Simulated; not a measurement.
# Ti2Sn: spectral function in the small cell's zone

Aim: the bands of Ti2Sn unfolded onto the small cell's zone, to see what the superstructure does to them. Spin–orbit coupling is left out of the bands unless a step names it.

Main program and level: unnamed code; DFT, r2SCAN, plane-wave PAW, default files, scalar-relativistic.

## Step 1: Starting point

The structure is hexagonal, space group P6_3/mmc (No. 194). Conventional cell: a = 4.653 Å, b = 4.653 Å, c = 5.700 Å, α = 90.00°, β = 90.00°, γ = 120.00°. Sn has 11 Ti at 2.69 to 3.04 Å nearest. Nearest to Ti lie 8 Ti at 2.85 to 3.04 Å and 6 Sn at 3.04 Å. Nearest to Ti lie 5 Sn at 2.69 to 2.85 Å and 6 Ti at 3.04 Å. Farther neighbours are not listed.

## Step 2: Unfolding onto the small cell

The supercell folds the bands of 2 small cells together. Projecting each state on the small cell's wave vectors undoes that and gives the initial-state part of what angle-resolved photoemission maps, without matrix elements.

The input, input.yaml:

```yaml
crystal:
  lattice:
    - [4.653, 0.0, 0.0]
    - [-2.3265, 4.0296162038, 0.0]
    - [0.0, 0.0, 5.7]
  atoms:
    - { symbol: Sn, position: [0.6666666667, 0.3333333333, 0.75] }
    - { symbol: Sn, position: [0.3333333333, 0.6666666667, 0.25] }
    - { symbol: Ti, position: [0.0, 0.0, 0.5] }
    - { symbol: Ti, position: [0.0, 0.0, 0.0] }
    - { symbol: Ti, position: [0.6666666667, 0.3333333333, 0.25] }
    - { symbol: Ti, position: [0.3333333333, 0.6666666667, 0.75] }
kpoints:
  mp_grid: { grid: [12, 12, 6] }
  band_path:
    path:
      - [[0.0, 0.0, 0.0], [0.5, 0.0, 0.0], [0.333333, 0.333333, 0.0], [0.0, 0.0, 0.0], [0.0, 0.0, 0.5], [0.5, 0.0, 0.5], [0.333333, 0.333333, 0.5], [0.0, 0.0, 0.5]]
      - [[0.5, 0.0, 0.5], [0.5, 0.0, 0.0]]
      - [[0.333333, 0.333333, 0.5], [0.333333, 0.333333, 0.0]]
    npoints: 5
scf:
  occupations: { method: fermi_dirac, width: 0.05 }
  n_extra_bands: 10
hamiltonian:
  xc: r2scan
  pseudopotentials: { kind: paw }
output:
  forces: true
  stress: true
  dos:
    projected: true
    de: 0.05
    e_range: [-30, 12]
    nscf_kmesh: { grid: [12, 12, 8] }
  fatbands: true
  eigenstates:
    kpoints:
      - [0.0, 0.0, 0.0]
      - [0.05, 0.0, 0.0]
      - [0.1, 0.0, 0.0]
      - [0.15, 0.0, 0.0]
      - [0.2, 0.0, 0.0]
      - [0.25, 0.0, 0.0]
      # [... 33 more points ...]
      - [0.0, 0.0, -0.14285714]
      - [0.0, 0.0, -0.07142857]
    e_range: [-9.0, 4.0]
    unfold: { supercell_matrix: [[1, 0, 0], [0, 1, 0], [0, 0, 2]] }
  write_density: true
  write_potential: true
  elf: true
  volumetric_format: npy
```

Run with:

```
$ dft run input.yaml --threads 4 --pin off --max-ram 10240MiB --backend cpu --events-out ev --progress --plain --runs-dir out
```

Numbers of over 12 decimals in the logs are rounded to 6 here.

Log:

```text
scf.n_extra_bands = 10 over 38 filled bands (N_el = 76.0): the run solves 48 bands
Engine: dft, x86_64-unknown-linux-gnu
Pseudopotentials: kind: paw
Pseudopotential: Sn, paw, valence charge 14, recommended cutoff 500 eV (meta_gga), Sn.paw
Pseudopotential: Ti, paw, valence charge 12, recommended cutoff 500 eV (meta_gga), Ti.paw
Functional definition: r2SCAN
  parameter k0 = 0.174
  parameter k1 = 0.065
  parameter a1 = 4.9479
  exchange = r2scan_x(k0 = k0, k1 = k1, a1 = a1)
  correlation = r2scan_c
Crystal: 6 atoms, lattice volume = 106.874 Å³
Basis set: ecut = 500 eV, 2739 PW (Γ), exchange–correlation on 144×144×180 points (64 copies of the dense FFT grid, shifted against one another)
Bands: 48, of which v1, the nominal top of the filled ones, is band 38 counted from 1 (37 counted from 0)
Symmetry: 24 space group operations
Space group: P63/mmc (ITA 194), of the structure as read, at distance tolerance 4.7e-5 Å
k-points: 76 of 864
Non-local potential: Sn, projectors of the file, l = 0: 2, l = 1: 2, l = 2: 2, l = 3: 2
Non-local potential: Ti, projectors of the file, l = 0: 3, l = 1: 2, l = 2: 3, l = 3: 1
PAW form: soft (Blöchl's): semilocal exchange-correlation on the pseudo side does not see the compensation charge
PAW frozen core: Sn, regenerated for the run's functional (the file was generated under x = pbe(κ = 0.804, μ = 0.219515), c = pbe(β = 0.066725))
PAW frozen core: Ti, regenerated for the run's functional (the file was generated under x = pbe(κ = 0.804, μ = 0.219515), c = pbe(β = 0.066725))
PAW one-centre angular grid: Sn, 590 points (default); XC on 249 of its mesh's 2787 points in the sphere
PAW one-centre angular grid: Ti, 590 points (default); XC on 160 Gauss nodes
Initial density: superposition of atomic densities (neutral atoms: chi_scale 0, normalization atom), corrected by the library's trained network
Initial wavefunctions: pseudopotential atomic-orbital guess
Functional: x = r2scan, c = r2scan; τ floored in thin density (d = 2e-4 eV/Å³)
SCF iter   1: F=—  HF=-22096.877034 eV  |F-HF|=—  |Δ(HF+E_count)|=         —  Δρ=1.39e-2  dr2=2.23e-1  dr2_τ=5.91e-2  ethr=1.77e-3  ⟨swp⟩=6.7  Hψ=15198  notcnv=0
preconditioner: auto → Kerker (q_TF=auto, 2.578 Å⁻¹)  [metal: Δε(μ)=0.074 eV  Ē_g=13.404 eV  σ=0.050 eV  W_gap=0.35  n_scr=22 (ndim 8)  ℏωp=23.8 eV  f_vac=0.000  D(μ)=1.70/eV (n_scr^D=8)]
SCF iter   2: F=—  HF=-22096.982865 eV  |F-HF|=—  |Δ(HF+E_count)|=   1.06e-1  Δρ=4.68e-3  dr2=2.11e-2  dr2_τ=2.44e-3  ethr=2.93e-4  ⟨swp⟩=3.0  Hψ=7973  notcnv=0  defer=102
SCF iter   3: F=—  HF=-22096.985649 eV  |F-HF|=—  |Δ(HF+E_count)|=   2.78e-3  Δρ=3.33e-3  dr2=1.55e-2  dr2_τ=9.02e-4  ethr=2.77e-5  ⟨swp⟩=2.0  Hψ=4972  notcnv=0  defer=102
SCF iter   4: F=—  HF=-22096.986689 eV  |F-HF|=—  |Δ(HF+E_count)|=   1.04e-3  Δρ=2.56e-3  dr2=9.33e-3  dr2_τ=5.82e-4  ethr=2.04e-5  ⟨swp⟩=2.0  Hψ=4732  notcnv=0  defer=102
SCF iter   5: F=—  HF=-22096.987011 eV  |F-HF|=—  |Δ(HF+E_count)|=   3.22e-4  Δρ=5.30e-4  dr2=2.47e-4  dr2_τ=7.36e-6  ethr=1.23e-5  ⟨swp⟩=2.0  Hψ=4499  notcnv=0  defer=102
SCF iter   6: F=—  HF=-22096.987118 eV  |F-HF|=—  |Δ(HF+E_count)|=   1.07e-4  Δρ=7.32e-5  dr2=4.92e-6  dr2_τ=2.82e-7  ethr=3.25e-7  ⟨swp⟩=2.0  Hψ=4328  notcnv=0  defer=101
SCF iter   7: F=—  HF=-22096.987119 eV  |F-HF|=—  |Δ(HF+E_count)|=   9.66e-7  Δρ=2.74e-5  dr2=1.18e-6  dr2_τ=3.38e-8  ethr=6.47e-9  ⟨swp⟩=3.0  Hψ=6828  notcnv=0  defer=100
SCF iter   8: F=-22096.987119 eV  HF=-22096.987119 eV  |F-HF|=1.25e-8  |Δ(HF+E_count)|=   1.38e-7  Δρ=5.89e-6  dr2=4.20e-8  dr2_τ=1.05e-9  ethr=1.32e-10  ⟨swp⟩=11.6  Hψ=22253  notcnv=0
SCF 1 converged in 8 iterations: F = -22096.987119 eV  dr2 = 4.20e-8
  greatest PAW one-centre occupation: 1.002 electrons in one spin orbital (limit 2), on the Ti atom at site 5 (counted from 0), in its partial waves of l = 1
NSCF: frozen V_eff on 48 k-points
NSCF: frozen V_eff on 95 k-points
[...]
SCF converged after 8 iterations
Free energy (F): -22096.987119 eV
Harris-Foulkes:  -22096.987119 eV  (|F-HF|=1.25e-8)
Internal energy: -22096.970304 eV  (E = F + TS)
E sigma→0 (E₀):  -22096.978711 eV
Entropy (-TS):   -0.016815 eV (-2.802 meV/atom)
Fermi energy:    14.745272 eV
--- Per-component energies (eV) ---
  E_band       = -698.790897
  E_kinetic    = 1474.426071
  E_local      = -4395.985833  (includes V_loc(G=0)·N_el)
  E_nonlocal   = -30.720279
  E_hartree    = 2205.294483
  E_xc         = -1124.155280
  E_vxc        = -745.716169  (∫ρ·V_xc dr)
  E_paw        = -12553.915560  (= ΣΔE_a)
  E_vpaw       = -1461.597019  (= ΣTr[D̂ρ^β])
  E_aug_tail   = 0.000392  (compensation charges beyond the density's cutoff)
  E_vtau       = 50.223955  (kinetic-family band-sum trace: ∫τ·v_τ [+ j·A + Jᵃ·Aᵃ] dr)
  E_ewald      = -7672.371109
  E_core_change = 0.456811  (= ΣΔE_core)
  E_smearing   = -0.016815  (= −TS)
  E_closure    = 0.000000  (closes the sum)
  Σ components = -22096.987119   (vs F -22096.987119, Δ=0.00e0)
--- Forces (eV/Å), atoms counted from 1 ---
  atom   1  Sn    -0.00000000     0.00000000     0.00000000
  atom   2  Sn     0.00000000    -0.00000000     0.00000000
  atom   3  Ti    -0.00000000     0.00000000     0.00000000
  atom   4  Ti    -0.00000000     0.00000000     0.00000000
  atom   5  Ti     0.00000000     0.00000000     0.00000000
  atom   6  Ti    -0.00000000    -0.00000000     0.00000000
  max |Σ_I F_I| component: 2.10e-30 eV/Å
--- Stress (GPa, compression-positive) ---
        5.116262      -0.000000       0.000000
        0.000000       5.116262       0.000000
        0.000000       0.000000      -2.148321
  P = ⅓ Tr σ = 2.6947 GPa (26.947 kbar)
--- Band table (eV; the first three rows and the last of 76) ---
  k-point 0: bands = [... 34 lower, 13.4604, 13.4604, 13.6781, 13.6781, 15.7379, 15.7379, 16.0958, 16.2935, ... 6 higher]
  k-point 1: bands = [... 34 lower, 13.6555, 13.6555, 13.7185, 13.7185, 15.4780, 15.8460, 15.8460, 16.3598, ... 6 higher]
  k-point 2: bands = [... 34 lower, 13.8194, 13.8194, 13.8740, 13.8740, 15.0372, 16.1256, 16.1442, 16.1442, ... 6 higher]
  k-point 75: bands = [... 34 lower, 14.3147, 14.3147, 14.3272, 14.3272, 14.8931, 14.8931, 15.4884, 15.4884, ... 6 higher]
```

It took 17 s on 4 threads of AMD EPYC 9R14 (Zen 4), shared host; peak memory 1.1 GiB.

Numbers from this step:

```
free energy                                    : -22096.9871 eV
energy at zero smearing                        : -22096.9787 eV
smearing term TS                               : 0.01681 eV
Fermi energy                                   : 14.75 eV
symmetry operations                            : 24
pressure                                       : 2.695 GPa
gap on the k-mesh                              : 0.07133 eV
zero of energy                                 : valence-band maximum
share of occupied states in no projected shell : 0.011 of the occupied states in the window
gap on the path                                : 0.0905 eV
least direct gap on the path                   : 0.1369 eV
valence top on path                            : 0.0156 eV
```

A(k,E), total over k along the path and E. Zero: valence-band maximum.

Ten even steps from '0' (0.01 eV⁻¹) to '9' (3.44 eV⁻¹), each cell a mean:
```
457655687877754336643346654454
554434456553455442355544434456
234543456534422312212235764578
001245533331000022110000258754
001344444432100011110000112122
234444456544422256764223344423
774211331344577742248997521264
322222211112224331011224444433
532112000011235422113322344211
121244111011121134441011146656
234312311112322247731112325763
442000122224444431132221131125
001100000022000000011002410000
000210000120000000002333110000
000022233200000000000100001100
000000000000000000000000000000
000000000000000000000000000000
000000000000000000000000000000
000000000000000000000000000000
111000000001111000001222100000
000121111121000000002000110000
000012345200000000020000000111
```
Columns: k along the path (Å⁻¹) from 0 to 4.46; rows upwards: E (eV) from -8.65 to 1.93.

Electronic bands along the path, in eV, zero at the valence-band maximum; v1 is the highest filled band, c1 the lowest empty one:

| point | v4 | v3 | v2 | v1 | c1 | c2 | c3 | c4 |
| --- | --- | --- | --- | --- | --- | --- | --- | --- |
| Γ | -1.24 | -1.24 | -1.02 | -1.02 | 1.04 | 1.04 | 1.40 | 1.60 |
| 0.40 of the way | -1.27 | -1.07 | -0.96 | -0.69 | 0.86 | 0.87 | 1.08 | 1.69 |
| M | -1.88 | -0.73 | -0.58 | -0.02 | 0.37 | 0.38 | 0.51 | 0.54 |
| 0.40 of the way | -1.36 | -0.96 | -0.67 | -0.10 | 0.43 | 0.51 | 0.54 | 0.59 |
| K | -1.13 | -0.74 | -0.47 | -0.47 | 0.55 | 0.61 | 0.61 | 0.78 |
| 0.40 of the way | -1.06 | -1.04 | -0.85 | -0.35 | 0.45 | 0.50 | 0.74 | 1.32 |
| Γ | -1.24 | -1.24 | -1.02 | -1.02 | 1.04 | 1.04 | 1.40 | 1.60 |
| 0.40 of the way | -0.99 | -0.99 | -0.96 | -0.96 | 0.62 | 1.20 | 1.20 | 1.66 |
| A | -0.79 | -0.79 | -0.79 | -0.79 | 0.79 | 0.79 | 1.87 | 1.87 |
| 0.40 of the way | -0.70 | -0.70 | -0.68 | -0.68 | 0.82 | 0.82 | 1.44 | 1.44 |
| L | -0.68 | -0.68 | -0.45 | -0.45 | 0.38 | 0.38 | 0.84 | 0.84 |
| 0.60 of the way | -0.45 | -0.45 | -0.40 | -0.40 | 0.22 | 0.22 | 0.86 | 0.86 |
| H | -0.38 | -0.38 | -0.37 | -0.37 | 0.20 | 0.20 | 0.79 | 0.79 |
| 0.40 of the way | -0.60 | -0.60 | -0.51 | -0.51 | 0.49 | 0.49 | 1.09 | 1.09 |
| A | -0.79 | -0.79 | -0.79 | -0.79 | 0.79 | 0.79 | 1.87 | 1.87 |
| jump to L | -0.68 | -0.68 | -0.45 | -0.45 | 0.38 | 0.38 | 0.84 | 0.84 |
| 0.60 of the way | -1.54 | -0.83 | -0.11 | -0.10 | 0.11 | 0.13 | 0.58 | 0.76 |
| M | -1.88 | -0.73 | -0.58 | -0.02 | 0.37 | 0.38 | 0.51 | 0.54 |
| jump to H | -0.38 | -0.38 | -0.37 | -0.37 | 0.20 | 0.20 | 0.79 | 0.79 |
| 0.60 of the way | -0.67 | -0.54 | -0.44 | -0.44 | 0.44 | 0.44 | 0.61 | 0.76 |
| K | -1.13 | -0.74 | -0.47 | -0.47 | 0.55 | 0.61 | 0.61 | 0.78 |

Of the projections kept (Sn s, Sn p, Ti s, Ti d, not projected), the largest for each band there; the rest of the weight can lie on other orbitals:

| point | v4 | v3 | v2 | v1 | c1 | c2 | c3 | c4 |
| --- | --- | --- | --- | --- | --- | --- | --- | --- |
| Γ | Ti d 0.96 | Ti d 0.96 | Ti d 0.89 | Ti d 0.89 | Ti d 0.96 | Ti d 0.96 | Ti d 0.99 | Ti s 0.67 |
| M | Ti d 0.64 | Ti d 0.93 | Ti d 0.91 | Ti d 0.96 | Ti d 0.82 | Ti d 0.99 | Ti d 0.80 | Ti d 0.93 |
| K | Sn p 0.80 | Ti d 0.84 | Ti d 0.85 | Ti d 0.85 | Ti d 0.96 | Ti d 0.97 | Ti d 0.97 | Ti d 0.88 |
| Γ | Ti d 0.96 | Ti d 0.96 | Ti d 0.89 | Ti d 0.89 | Ti d 0.96 | Ti d 0.96 | Ti d 0.99 | Ti s 0.67 |
| A | Ti d 0.93 | Ti d 0.93 | Ti d 0.93 | Ti d 0.93 | Ti d 0.67 | Ti d 0.67 | Ti d 0.90 | Ti d 0.90 |
| L | Ti d 0.84 | Ti d 0.84 | Ti d 0.97 | Ti d 0.97 | Ti d 0.92 | Ti d 0.92 | Ti d 0.96 | Ti d 0.96 |

Peaks of A(k,E) at the labelled points: for each region the eleven nearest the zero at most, each over 6 % of that point's highest, and the highest may be left out; weight and spread sum the levels within three half widths or 0.3 eV, so near peaks share levels. Peaks of the spectral function, the first 40 of 50 rows:

| point | weight on | E (eV) | A (1/eV) | weight near the peak | rms spread of levels (eV) |
| --- | --- | --- | --- | --- | --- |
| Γ | total | -7.53 | 0.637 | 0.295 | 0 |
| Γ | total | -3.45 | 2.831 | 1.307 | 0 |
| Γ | total | -2.03 | 2.943 | 1.28 | 0 |
| Γ | total | -1.39 | 2.806 | 2.274 | 0.177 |
| Γ | total | -1.05 | 2.576 | 2.274 | 0.177 |
| Γ | total | 1.05 | 2.25 | 1.514 | 0.177 |
| Γ | total | 1.41 | 2.184 | 1.989 | 0.232 |
| M | total | -8.31 | 1.595 | 0.703 | 0 |
| M | total | -5.11 | 1.359 | 0.627 | 0 |
| M | total | -2.65 | 2.4 | 1.356 | 0.137 |
| M | total | -1.91 | 1.597 | 0.672 | 0.01 |
| M | total | -0.71 | 2.036 | 1.016 | 0.07 |
| M | total | -0.01 | 2.437 | 1.358 | 0.181 |
| M | total | 0.51 | 2.877 | 1.427 | 0.072 |
| M | total | 1.37 | 1.981 | 0.937 | 0.073 |
| K | total | -8.49 | 3.282 | 1.542 | 0 |
| K | total | -5.03 | 2.087 | 0.968 | 0 |
| K | total | -3.53 | 1.358 | 0.609 | 0 |
| K | total | -2.69 | 0.618 | 0.244 | 0 |
| K | total | -1.65 | 0.647 | 0.233 | 0 |
| K | total | -0.71 | 2.634 | 2.269 | 0.161 |
| K | total | -0.47 | 3.392 | 2.209 | 0.136 |
| K | total | 0.59 | 3.029 | 1.64 | 0.098 |
| K | total | 1.29 | 2.841 | 2.836 | 0.197 |
| K | total | 1.69 | 3.698 | 2.836 | 0.197 |
| A | total | -7.53 | 1.508 | 0.705 | 0 |
| A | total | -4.71 | 2.087 | 0.965 | 0 |
| A | total | -3.45 | 1.547 | 0.693 | 0 |
| A | total | -2.03 | 1.737 | 0.72 | 0 |
| A | total | -1.21 | 4.184 | 2.726 | 0.116 |
| A | total | 1.05 | 2.667 | 1.486 | 0.154 |
| A | total | 1.57 | 1.782 | 0.889 | 0.097 |
| L | total | -8.31 | 0.657 | 0.297 | 0 |
| L | total | -5.11 | 0.831 | 0.373 | 0 |
| L | total | -2.99 | 4.014 | 1.841 | 0.064 |
| L | total | -2.55 | 2.366 | 2.644 | 0.207 |
| L | total | -1.89 | 3.011 | 1.328 | 0.015 |
| L | total | -0.59 | 1.985 | 0.984 | 0.069 |
| L | total | 0.41 | 4.661 | 2.634 | 0.1 |
| L | total | 1.35 | 2.136 | 1.063 | 0.073 |

Edge weights, by row:

| state (among the solved points) | E (eV) | k1 | k2 | k3 | weight |
| --- | --- | --- | --- | --- | --- |
| valence top | -0.019 | 0.5 | 0 | 0 | 0.939 |
| valence top | -0.019 | 0.5 | 0 | 0.5 | 0.061 |
| conduction bottom | 0.359 | 0 | 0 | 0.1429 | 0.667 |
| conduction bottom | 0.359 | 0 | 0 | 0.6429 | 0.333 |

The DOS has structure finer than the step of the table below, so its rows give means over 1 eV, whole bins alone (the curve runs from -23.4 to 1.73 eV). Peaks (eV: height): total -21.9: 197; Ti 3d -0.8: 8.77, 0.3: 7.83, 0.8: 8.22, 1.2: 8.41; Sn 5p -5.0: 1.74, -3.0: 2.90, -2.3: 2.89, -2.1: 2.60; Sn 5s -8.2: 3.84; Ti 4s -9.0: 0.536, -5.0: 1.12, -0.7: 0.244, 0.3: 0.240.

* holds the states left over by the projection beside any projected weight of its own. Table of DOS by E, zero at the valence-band maximum; means over each step; values in states/eV/cell:

| E (eV) | total | Ti 3d | Sn 5p | Sn 5s | Ti 4s | Ti 4p* | Sn 4d |
| --- | --- | --- | --- | --- | --- | --- | --- |
| -22 | 20.0 | 0.0398 | 0.00243 | 2.9e-4 | 0.0206 | 0.00813 | 19.9 |
| -21 | 0 | 0 | 0 | 0 | 0 | 0 | 0 |
| -20 | 0 | 0 | 0 | 0 | 0 | 0 | 0 |
| -19 | 0 | 0 | 0 | 0 | 0 | 0 | 0 |
| -18 | 0 | 0 | 0 | 0 | 0 | 0 | 0 |
| -17 | 0 | 0 | 0 | 0 | 0 | 0 | 0 |
| -16 | 0 | 0 | 0 | 0 | 0 | 0 | 0 |
| -15 | 0 | 0 | 0 | 0 | 0 | 0 | 0 |
| -14 | 0 | 0 | 0 | 0 | 0 | 0 | 0 |
| -13 | 0 | 0 | 0 | 0 | 0 | 0 | 0 |
| -12 | 0 | 0 | 0 | 0 | 0 | 0 | 0 |
| -11 | 0.0202 | 7.2e-5 | 1.3e-4 | 0.00708 | 0.0129 | 5.8e-5 | 0 |
| -10 | 0.569 | 0.00895 | 0.0181 | 0.234 | 0.302 | 0.00580 | 0 |
| -9 | 1.43 | 0.0882 | 0.0708 | 0.801 | 0.439 | 0.0254 | 8.5e-4 |
| -8 | 1.98 | 0.346 | 0.0762 | 1.35 | 0.171 | 0.0352 | 8.7e-4 |
| -7 | 0.00264 | 6.1e-4 | 1.8e-5 | 0.00179 | 1.9e-4 | 3.0e-5 | 0 |
| -6 | 6.5e-4 | 8.0e-5 | 3.2e-4 | 4.5e-6 | 2.4e-4 | 1.1e-5 | 0 |
| -5 | 2.03 | 0.368 | 0.978 | 0.0830 | 0.556 | 0.0388 | 0.00197 |
| -4 | 1.99 | 0.532 | 0.980 | 0.104 | 0.330 | 0.0426 | 0.00271 |
| -3 | 4.11 | 1.55 | 2.13 | 0.0478 | 0.279 | 0.106 | 0.00465 |
| -2 | 3.87 | 2.17 | 1.46 | 0.0155 | 0.111 | 0.108 | 0.00502 |
| -1 | 5.44 | 4.77 | 0.254 | 0.0145 | 0.164 | 0.223 | 0.0119 |
| 0 | 5.05 | 4.57 | 0.165 | 0.0159 | 0.136 | 0.155 | 0.00723 |
| 1 | 7.02 | 6.33 | 0.248 | 0.0359 | 0.165 | 0.222 | 0.00993 |

Simulated valence spectra by photon energy, shown to 13 eV, since a deeper line would dwarf them at some energies; the 100 % can be that line's tail at the edge; this run's widths, added to any smearing of the DOS itself: Gaussian 0.6 eV, Lorentzian 0.1 eV plus 0.08 an eV of depth. The intensity by binding energy, zero at the valence-band maximum; values in % of the maximum within 13 eV:

| binding energy (eV) | 21.2 eV | 40.8 eV | 60 eV | 1486.7 eV | 9251.7 eV |
| --- | --- | --- | --- | --- | --- |
| -1.0 | 1.74 | 1.66 | 2.10 | 5.37 | 1.34 |
| -0.5 | 5.35 | 5.26 | 5.69 | 7.71 | 1.92 |
| 0.0 | 38.1 | 38.3 | 38.5 | 25.5 | 5.54 |
| 0.5 | 93.7 | 94.0 | 94.0 | 55.9 | 11.6 |
| 1.0 | 79.0 | 78.0 | 78.1 | 54.2 | 13.8 |
| 1.5 | 36.0 | 31.7 | 31.9 | 42.6 | 17.1 |
| 2.0 | 50.8 | 38.6 | 38.1 | 78.0 | 37.2 |
| 2.5 | 53.5 | 36.8 | 36.1 | 97.4 | 49.8 |
| 3.0 | 44.4 | 27.7 | 27.0 | 96.7 | 52.4 |
| 3.5 | 28.9 | 17.2 | 17.0 | 73.8 | 41.8 |
| 4.0 | 20.4 | 11.6 | 11.7 | 62.3 | 37.6 |
| 4.5 | 18.8 | 10.0 | 10.2 | 64.8 | 40.2 |
| 5.0 | 14.8 | 7.50 | 7.82 | 56.8 | 34.7 |
| 5.5 | 6.52 | 3.47 | 4.14 | 30.4 | 17.5 |
| 6.0 | 2.52 | 1.64 | 2.52 | 18.1 | 10.1 |
| 6.5 | 1.61 | 1.29 | 2.29 | 17.7 | 11.1 |
| 7.0 | 1.66 | 1.59 | 2.70 | 23.9 | 19.1 |
| 7.5 | 2.88 | 3.01 | 4.29 | 44.9 | 45.3 |
| 8.0 | 4.84 | 5.13 | 6.66 | 80.2 | 89.2 |
| 8.5 | 4.51 | 4.75 | 6.40 | 87.0 | 95.7 |
| 9.0 | 2.98 | 3.11 | 4.77 | 69.5 | 71.5 |
| 9.5 | 1.87 | 2.00 | 3.70 | 51.7 | 47.9 |
| 10.0 | 1.16 | 1.35 | 3.12 | 38.1 | 30.3 |
| 10.5 | 0.704 | 0.959 | 2.84 | 28.4 | 17.7 |
| 11.0 | 0.440 | 0.751 | 2.77 | 22.8 | 10.00 |
| 11.5 | - | 0.669 | 2.88 | 21.2 | 6.58 |
| 12.0 | - | 0.649 | 3.08 | 21.5 | 5.11 |
| 12.5 | - | 0.660 | 3.35 | 22.8 | 4.41 |

Maxima picked by a test of local sharpness, so broad peaks and shoulders can be missing; peaks within 0.45 eV of a curve's cut are left out. Valence peaks, by row:

| photon energy (eV) | binding energy (eV) | height (% of the maximum within 13 eV) | main shell | its share (%) |
| --- | --- | --- | --- | --- |
| 21.2 | 8.191 | 5.082 | Ti 3d | 77.78 |
| 21.2 | 2.241 | 56.41 | Ti 3d | 67.41 |
| 21.2 | 0.6908 | 100 | Ti 3d | 96.47 |
| 40.8 | 21.84 | 48.47 | Sn 4d | 99.48 |
| 40.8 | 8.191 | 5.381 | Ti 3d | 75.64 |
| 40.8 | 2.191 | 41.37 | Ti 3d | 95.1 |
| 40.8 | 0.6908 | 100 | Ti 3d | 99.3 |
| 60 | 21.84 | 308.2 | Sn 4d | 99.92 |
| 60 | 8.191 | 6.981 | Ti 3d | 57.78 |
| 60 | 2.191 | 40.66 | Ti 3d | 95.91 |
| 60 | 0.6908 | 100 | Ti 3d | 98.42 |
| 1487 | 21.84 | 1996 | Sn 4d | 99.98 |
| 1487 | 8.291 | 89.61 | Sn 5s | 77.05 |
| 1487 | 4.591 | 65.26 | Sn 5p | 56.01 |
| 1487 | 2.791 | 100 | Sn 5p | 73.34 |
| 1487 | 0.7408 | 61.06 | Ti 3d | 55.81 |
| 9252 | 21.84 | 194.3 | Sn 4d | 99.82 |
| 9252 | 8.291 | 100 | Sn 5s | 93.16 |
| 9252 | 4.591 | 40.46 | Sn 5p | 53.49 |
| 9252 | 2.841 | 53.38 | Sn 5p | 81.07 |

The intensity, Ti L-alpha has structure finer than the step of the table below, so its rows give means over 1 eV, whole bins alone (the curve runs from -23.4 to 1.43 eV). Peaks (eV: height): -2.2: 41.2, -0.8: 99.3.

Shapes are the site's partial DOS without matrix elements, which overweights lines from ligand s bands. Intensity, Ti L-alpha against emission energy less the core level's binding energy, zero at the valence-band maximum; means over each step:

| emission energy less the core level's binding energy (eV) | intensity, Ti L-alpha (% of the unpolarised maximum) |
| --- | --- |
| -22 | 0.221 |
| -21 | 0.158 |
| -20 | 0.0876 |
| -19 | 0.0678 |
| -18 | 0.0646 |
| -17 | 0.0683 |
| -16 | 0.0766 |
| -15 | 0.0894 |
| -14 | 0.109 |
| -13 | 0.138 |
| -12 | 0.188 |
| -11 | 0.297 |
| -10 | 0.649 |
| -9 | 1.96 |
| -8 | 3.50 |
| -7 | 1.38 |
| -6 | 1.56 |
| -5 | 5.85 |
| -4 | 10.3 |
| -3 | 23.8 |
| -2 | 33.3 |
| -1 | 68.1 |
| 0 | 39.3 |

Window up to 1.7 eV. Shell moments, by row:

| element | shell | occupied states an atom | centre of occupied part (eV) | rms width of occupied part (eV) | centre up to the window's top (eV) | rms width up to the window's top (eV) |
| --- | --- | --- | --- | --- | --- | --- |
| Sn | 5s | 1.335 | -8.077 | 1.635 | -7.872 | 2.109 |
| Sn | 5p | 3.023 | -3.287 | 1.483 | -3.017 | 1.773 |
| Sn | 4d | 9.979 | -21.82 | 0.7959 | -21.8 | 1.031 |
| Ti | 4s | 0.612 | -5.827 | 3.341 | -5.002 | 3.852 |
| Ti | 4p* | 0.172 | -2.708 | 3.181 | -1.367 | 3.141 |
| Ti | 3d | 3.046 | -1.826 | 2.087 | -0.518 | 2.094 |

[end of part 1 of 2]

[Logs are printed without paths, hosts, clocks, repeated set-up lines and the standing remarks that a program may print on its own settings, such as how far it seeks lower states.]

[Hosts, paths, dates, database ids (printed as entryN), source tags and the programs' standing remarks are cut or masked in the printed files.]

[Maps of the electrostatic potential energy from the program leave out the sawtooth potential of an applied field or a dipole correction, so their vacuum need not be flat; work functions include it.]
